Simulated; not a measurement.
# Predicting a coupling of Fe3RhN from a short series in isotropic strain

One exchange coupling of Fe3RhN was computed for several values of isotropic strain. Fit a simple law to all rows but one, and predict the row left out.

Calculated with an electronic-structure code; PBEsol; plane-wave spin-polarised DFT, collinear, PAW, exchange couplings from one run's states; PAW set soft_1.

In doubt: couplings from runs with rigid moments are approximate, which bears on exchange couplings and what follows from them.

**1. The structure**

The structure is cubic, space group Pm-3m (No. 221). Conventional cell: a = 3.839 Å, b = 3.839 Å, c = 3.839 Å, α = 90.00°, β = 90.00°, γ = 90.00°. Nearest to Fe lie 2 N at 1.92 Å. Rh has 12 Fe at 2.71 Å nearest. Nearest to N lie 6 Fe at 1.92 Å. Farther neighbours and most contacts between anions are not listed.

**2. The reference run**

Contents of input.yaml:

```yaml
crystal:
  lattice:
    - [3.8394358033, 0.0, 0.0]
    - [0.0, 3.8394358033, 0.0]
    - [0.0, 0.0, 3.8394358033]
  atoms:
    - { symbol: Fe, position: [0.0, 0.5, 0.5], spin: 2.3 }
    - { symbol: Fe, position: [0.5, 0.5, 0.0], spin: 2.3 }
    - { symbol: Fe, position: [0.5, 0.0, 0.5], spin: 2.3 }
    - { symbol: Rh, position: [0.0, 0.0, 0.0], spin: 0.9 }
    - { symbol: "N", position: [0.5, 0.5, 0.5] }
magnetization:
  spin_polarized: true
kpoints:
  mp_grid: { grid: [10, 10, 10] }
  band_path:
    path:
      - [0.0, 0.0, 0.0]
      - [0.0, 0.5, 0.0]
      - [0.5, 0.5, 0.0]
      - [0.0, 0.0, 0.0]
      - [0.5, 0.5, 0.5]
      - [0.0, 0.5, 0.0]
      - [0.5, 0.5, 0.5]
    npoints: 11
hamiltonian:
  xc: pbesol
  pseudopotentials: { kind: paw, paw: { folder: soft_1 }, xc_functional: pbe }
scf:
  occupations: { method: fermi_dirac, width: 0.1 }
  lower_state_search: "off"
output:
  write_bands: true
  eigenstates:
    nscf_kmesh: { grid: [10, 10, 10] }
    top_band: c70
    exchange_couplings: { magnetic: [{ species: Fe }, { species: Rh }], moments: rigid }
checkpoint:
  read: ground.run
```

Launch:

```
$ dft run input.yaml --threads 4 --pin off --max-ram 8192MiB --backend cpu --events-out ev --progress --plain --runs-dir out
```

Numbers of over 12 decimals in the logs are rounded to 6 here.

Output:

```text
[...]
k-point 0 ↑: bands = [... 31 lower, 16.4827, 16.5067, 16.5067, 16.5067, 17.0746, 17.0746, 17.7119, 17.7119, ... 8 higher]
  k-point 1 ↑: bands = [... 31 lower, 16.4433, 16.5068, 16.5224, 16.5224, 17.0410, 17.0890, 17.5548, 17.5548, ... 8 higher]
  k-point 2 ↑: bands = [... 31 lower, 16.3231, 16.5071, 16.5690, 16.5690, 16.9573, 17.0849, 17.1578, 17.1578, ... 8 higher]
  k-point 55 ↓: bands = [... 31 lower, 17.5844, 18.7485, 18.7485, 18.7485, 19.2337, 19.2337, 19.2337, 19.2554, ... 8 higher]
[key lines of the parts left out:]
SCF converged after 2 iterations
Magnetization: 8.4860 μB (39.2430 up, 30.7570 down)
Free energy (F): -20064.393426 eV
Fermi energy:    17.692173 eV
```

Elapsed: 34 s, on 4 threads of Arm Neoverse V1, shared host; peak memory 0.65 GiB.

The state is ferromagnetic, the couplings are taken by the formula for rigid moments, and E = −Σ J_ij e_i·e_j over ordered pairs of unit vectors. The series follows the Fe–Fe pairs at 3.84 Å that are the strongest in this run (other pairs at that distance have 2.35 to 2.35 meV and are not followed). The other runs scale the cell and the atoms with it by 1 + ε, without relaxing, and converge the same order anew.

**3. The series**

| strain ε (%) | J (meV) | mean-field temperature (K) | largest moment (μB) | cheapest rotation on the mesh | gap |
| --- | --- | --- | --- | --- | --- |
| -4 | 1.558 | 339 | 1.77 | negative | none |
| -2 | 7.691 | 554 | 2.12 | negative | none |
| -1 | 10.08 | 661 | 2.24 | negative | none |
| 0 | 11.96 | 765 | 2.34 | not negative | none |
| +1 | ? | ? | ? | ? | ? |
| +2 | 14.7 | 920 | 2.48 | not negative | none |
| +4 | 16.19 | 1018 | 2.59 | not negative | none |

The cheapest rotation is the lowest energy of a small turn of the moments; a negative one marks a state that is not the lowest by its couplings. Wanted: J at strain ε = +1 %.

**4. The fit**

J is a net of several terms, and no law is assured; as a first guess try a power of the distance, |J| ∝ d^(−n), a straight line of ln|J| against ln(1 + ε): ln|J| = a + b ln(1 + ε), with n = −b.

| x = ln(1 + ε) | y = ln\|J\| | x − x̄ | y − ȳ | fit |
| --- | --- | --- | --- | --- |
| -0.04082 | 0.4434 | -0.0388 | -1.68 | 1.121 |
| -0.02020 | 2.040 | -0.0182 | -0.0846 | 1.654 |
| -0.01005 | 2.311 | -0.00804 | 0.186 | 1.917 |
| 0 | 2.482 | 0.00201 | 0.357 | 2.177 |
| 0.01980 | 2.688 | 0.0218 | 0.563 | 2.688 |
| 0.03922 | 2.784 | 0.0412 | 0.660 | 3.190 |

With x̄ = -0.002009 and ȳ = 2.125, least squares gives b = Σ(x − x̄)(y − ȳ)/Σ(x − x̄)² = 25.85 and a = ȳ − b x̄ = 2.177. At x = 0.009950 the line gives y = 2.434, so J = 11.4 meV.

**5. Results**

```
J predicted by the fit                     : 11.4 meV
J of the withheld run                      : 13.5 meV
mean-field temperature of the withheld run : 854 K
largest moment of the withheld run         : 2.41 μB
its cheapest rotation and gap              : not negative, none
```

The fit predicts 11.4 meV, and the withheld run gave 13.5 meV: a miss of 16 %. The line holds the rows used within 98 % of J, so this law does not describe the series. No exponent is read from so poor a fit. In 3 of the 7 runs the program gave no Tyablikov temperature (state not lowest). At -4 another pair is stronger than the one followed. Where the cheapest rotation is negative the state is not the lowest by its own couplings, or nearly so, and the mean-field temperature can be that of another order; the fit is made on J alone. At constrained moments the reference run gives 13.8 meV for these pairs.

**Limits.** Computed site moments are counted inside spheres whose size follows the cell. Couplings at rigid moments can miss size and sign. Atoms were strained with the cell and not relaxed. Temperatures are mean-field values for classical spins, which lie above the model's own transition. The cell is a computed entry of a database, at its computed volume; whether it is the phase that this substance takes at low temperature was not checked, so the results belong to this structure alone. The self-consistent state leaves out spin–orbit coupling, though moments sit on 4d or 5d atoms. The program's own search for lower states was off in the run that this rests on.

[Logs and program files are shortened in this print: banners, set-up blocks, solver, clock and traceback lines can be left out without a mark of their own.]

[Logs are printed without paths, hosts, clocks, repeated set-up lines and the standing remarks that a program may print on its own settings, such as how far it seeks lower states.]

[Hosts, paths, dates, database ids (printed as entryN), source tags and the programs' standing remarks are cut or masked in the printed files.]

[Where a cell is said to come from a database of computed structures, the database is the Materials Project.]
